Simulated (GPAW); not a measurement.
# Cubic boron nitride: fall of the electronic dielectric constant under a scissors shift, from one oscillator

PBE makes the gap of cubic BN too small, and the usual cheap repair is to push all empty bands up by a constant. That moves the absorption edge, but it also lowers the dielectric constant, and with it the refractive index. I want to know by how much, using only the unshifted spectrum. The estimate also checks the shifted calculation, because an optics code can easily treat the matrix elements wrongly when the bands are moved.

## What the shift changes

I start from the static sum over vertical transitions, in Gaussian units, with both spins counted and local fields left out:

$$\varepsilon(0)-1=\frac{16\pi e^2}{N_kV}\sum_{\mathbf{k},v,c}\frac{|\langle c|x|v\rangle|^2}{E_c-E_v}=\sum_j\frac{S_j}{E_j}.$$

Here $j$ stands for $(\mathbf{k},v,c)$, $E_j=E_c-E_v$, and $S_j$ collects the prefactor and the squared matrix element.

The scissors operator adds $\Delta\sum_c|c\rangle\langle c|$ to the Hamiltonian. The old orbitals remain eigenstates, so every $S_j$ stays as it was and only the denominators change:

$$\varepsilon_\Delta(0)-1=\sum_j\frac{S_j}{E_j+\Delta}=\sum_j\frac{S_j}{E_j}\,\frac{E_j}{E_j+\Delta}.$$

The trap is the momentum form. The link $p_{cv}=im\omega_{cv}x_{cv}$ holds with the unshifted $\omega_{cv}$. Dividing the same $p_{cv}$ by the shifted energy would shrink $|x_{cv}|^2$ by two further powers of $E_j/(E_j+\Delta)$, giving the cube of the ratio. That contradicts the unchanged orbitals, so I keep the first power.

## One oscillator for the whole spectrum

At a photon energy $E$ below the edge, $1/E_j$ is replaced by the mean of the resonant and antiresonant terms:

$$\frac12\left(\frac{1}{E_j-E}+\frac{1}{E_j+E}\right)=\frac{E_j}{E_j^2-E^2}.$$

Above the edge the same factor gives $\varepsilon_2(E)=\frac{\pi}{2}\sum_jS_j\,\delta(E-E_j)$, so the shift moves $\varepsilon_2$ up rigidly with its height kept.

I now put all the strength at one energy $E_0$. This is the real approximation. Then

$$\varepsilon(E)-1=\frac{[\varepsilon(0)-1]\,E_0^2}{E_0^2-E^2}.$$

Taking this at $E_b$ and dividing it into the static value gives

$$q=\frac{\varepsilon(0)-1}{\varepsilon(E_b)-1}=1-\frac{E_b^2}{E_0^2},\qquad E_0=\frac{E_b}{\sqrt{1-q}},$$

and the shift multiplies $\varepsilon(0)-1$ by $f=E_0/(E_0+\Delta)$.

The sign of the error can be fixed beforehand. Let $u_j=1/E_j$, and let $\langle\,\rangle$ be the average with the positive weights $S_j/E_j$. The exact factor is $\langle 1/(1+\Delta u)\rangle$, which by convexity is at least $1/(1+\Delta\langle u\rangle)$. The dispersion gives

$$\frac1q=\left\langle\frac{1}{1-E_b^2u^2}\right\rangle\ge\frac{1}{1-E_b^2\langle u^2\rangle},$$

so $1/E_0\ge\langle u^2\rangle^{1/2}\ge\langle u\rangle$. Hence $f$ is never larger than the exact factor: without local fields, my estimate must fall too far.

## Numbers

The cell is a measured one, and the starting structure came from the Crystallography Open Database. The shift is a chosen value, not a computed self-energy.

| quantity | symbol | value | unit | origin |
| --- | --- | --- | --- | --- |
| origin of the cell | $\text{cell}$ | measured (diffraction) | – | structure |
| k-point mesh of the calculation | $\mathbf{k}$ | 19×19×19 | – | setting of the run |
| Lorentzian broadening of the spectrum | $\eta$ | 0.12 | eV | setting of the run |
| least direct gap on the mesh | $E_g^{dir}$ | 8.799 | eV | computed [1] |
| scissors shift | $\Delta$ | 2 | eV | chosen condition |
| static ε₁, unshifted, without local fields | $\varepsilon(0)$ | 4.7000 | – | computed [2] |
| photon energy below the edge | $E_b$ | 4.38 | eV | chosen condition |
| ε₁ there, unshifted | $\varepsilon(E_b)$ | 5.2406 | – | computed [2] |
| static ε₁, unshifted, with local fields (RPA) | $\varepsilon_{LF}(0)$ | 4.517 | – | computed [2] |

[1] Computed: GPAW 26.7.0, DFT, PBE, plane-wave PAW (GPAW data sets), scalar-relativistic, bands on a dense mesh at fixed density.

[2] Computed: GPAW 26.7.0, DFT, PBE, plane-wave PAW (GPAW data sets), scalar-relativistic, linear-response TDDFT, optical limit.

The ratio of the susceptibilities is

$$q=\frac{4.7000-1}{5.2406-1}=0.87252.$$

The oscillator energy follows:

$$E_0=\frac{4.380\ \text{eV}}{\sqrt{1-0.87252}}=12.3\ \text{eV}.$$

It lies above the least direct gap of 8.799 eV, as an average over vertical transitions must. The smaller indirect gap of cubic BN plays no part in this sum.

The scaling factor is

$$f=\frac{12.3\ \text{eV}}{(12.3+2)\ \text{eV}}=0.8601,$$

and the shifted constant without local fields is

$$\varepsilon_\Delta(0)=1+(4.7000-1)\times0.8601=4.182.$$

For the constant with local fields I use the same factor, on the guess that they shrink in proportion:

$$\varepsilon_{\Delta,LF}(0)=1+(4.517-1)\times0.8601=4.025.$$

Since $n=\sqrt{\varepsilon}$, the refractive index falls by

$$-\frac{\delta n}{n}=100\,\%\times\left(1-\sqrt{\frac{4.025}{4.517}}\right)=5.6\ \%.$$

As a floor for the case without local fields, I put all the strength at the edge, where the shift bites hardest:

$$\varepsilon_{\min}=1+\frac{(4.7000-1)\times8.799\ \text{eV}}{(8.799+2)\ \text{eV}}=1+\frac{32.56}{10.80}=4.015.$$

| step | symbol | value | unit |
| --- | --- | --- | --- |
| ratio of the susceptibilities | $q$ | 0.87252 | – |
| oscillator energy | $E_0$ | 12.3 | eV |
| scaling factor | $f$ | 0.8601 | – |
| shifted dielectric constant, no local fields | $\varepsilon_\Delta(0)$ | 4.182 | – |
| shifted constant with local fields, same factor | $\varepsilon_{\Delta,LF}(0)$ | 4.025 | – |
| relative fall of the refractive index | $-\delta n/n$ | 5.6 | % |
| lower bound: all strength at the edge | $\varepsilon_{\min}$ | 4.015 | – |

## Against the shifted calculation

The references are linear-response calculations on the same PBE bands, with the empty ones shifted: first the plain sum over states, then the RPA with local fields.

| quantity | this estimate | held against | unit | estimate less reference |
| --- | --- | --- | --- | --- |
| without local fields, against the sum over states with shifted bands | 4.182 | 4.200 (a) | – | −0.018 (−0.4 %) |
| with local fields, against the RPA calculation with shifted bands | 4.025 | 4.054 (a) | – | −0.029 (−0.7 %) |

(a) Full calculation, as in [2].

The fair yardstick is the fall itself. Without local fields I get 0.518 and the full sum gives about 0.50, so I overshoot by about 4 %. With local fields it is 0.492 against about 0.46, roughly 6 % too much.

The first miss has the sign the inequality demands. Its size is reasonable too: $\varepsilon_\Delta(0)$ changes by roughly 0.04 per eV of $E_0$, so an oscillator about half an eV higher would close it. Rounding $E_0$ up to 12.3 eV doesn't cause the miss: it raises the estimate by about 0.001 and so makes the miss slightly smaller. The broadening changes each term by at most about $[\eta/(E_g^{dir}-E_b)]^2$, less than one part in a thousand, and is no candidate either.

The further 0.011 in the second miss comes from my guess about local fields. They lower the constant by $w^\dagger(1+b)^{-1}w$, where $w$ is the wing of the dielectric matrix and $1+b$ its body, with $b$ positive. If all transitions scale by $f$, this becomes $f^2w^\dagger(1+fb)^{-1}w$, which lies between $f^2$ and $f$ times the old value. The reduction therefore shrinks faster than I assumed. The calculations show it: the reduction goes from 0.183 to about 0.15 (4.200 less 4.054), where my common factor leaves 0.157.

The comparison also settles the matrix elements. The cube of the ratio would have made the fall between two and three times as large, which the shifted sum rules out.

So a 2 eV shift takes about half a unit off the dielectric constant of cubic BN, and one oscillator is good enough to predict that. It doesn't follow that the lowered value is the better one for the real crystal: the electron–hole attraction, absent here, would raise it again.

## Next to try

The same law gives the dispersion below the edge after the shift. The coefficient of $E^2$ in $\varepsilon(E)$ is a sum of $S_j/E_j^3$, so for one oscillator it should scale with the cube of $f$. Because it weights the lowest transitions more heavily, comparing it with the shifted calculation would test the single oscillator more severely than the static constant does.

Measured cost of this study's runs, whether or not they are used above (GPAW, PBE, BN, 2 atoms, cutoff 550 eV), all on 1 thread of Arm Neoverse V1, shared host:

| run | k-mesh | local-field cutoff | runs | wall time |
| --- | --- | --- | --- | --- |
| SCF | 11×11×11 | – | 1 | 4.8 s |
| states at fixed density | 19×19×19 | – | 1 | 22 s |
| dielectric function | 19×19×19 | 70 eV | 2 | 4.2 to 4.3 s each |

Each time is that of one step. Some steps read the files of earlier runs, which need not all be listed here.
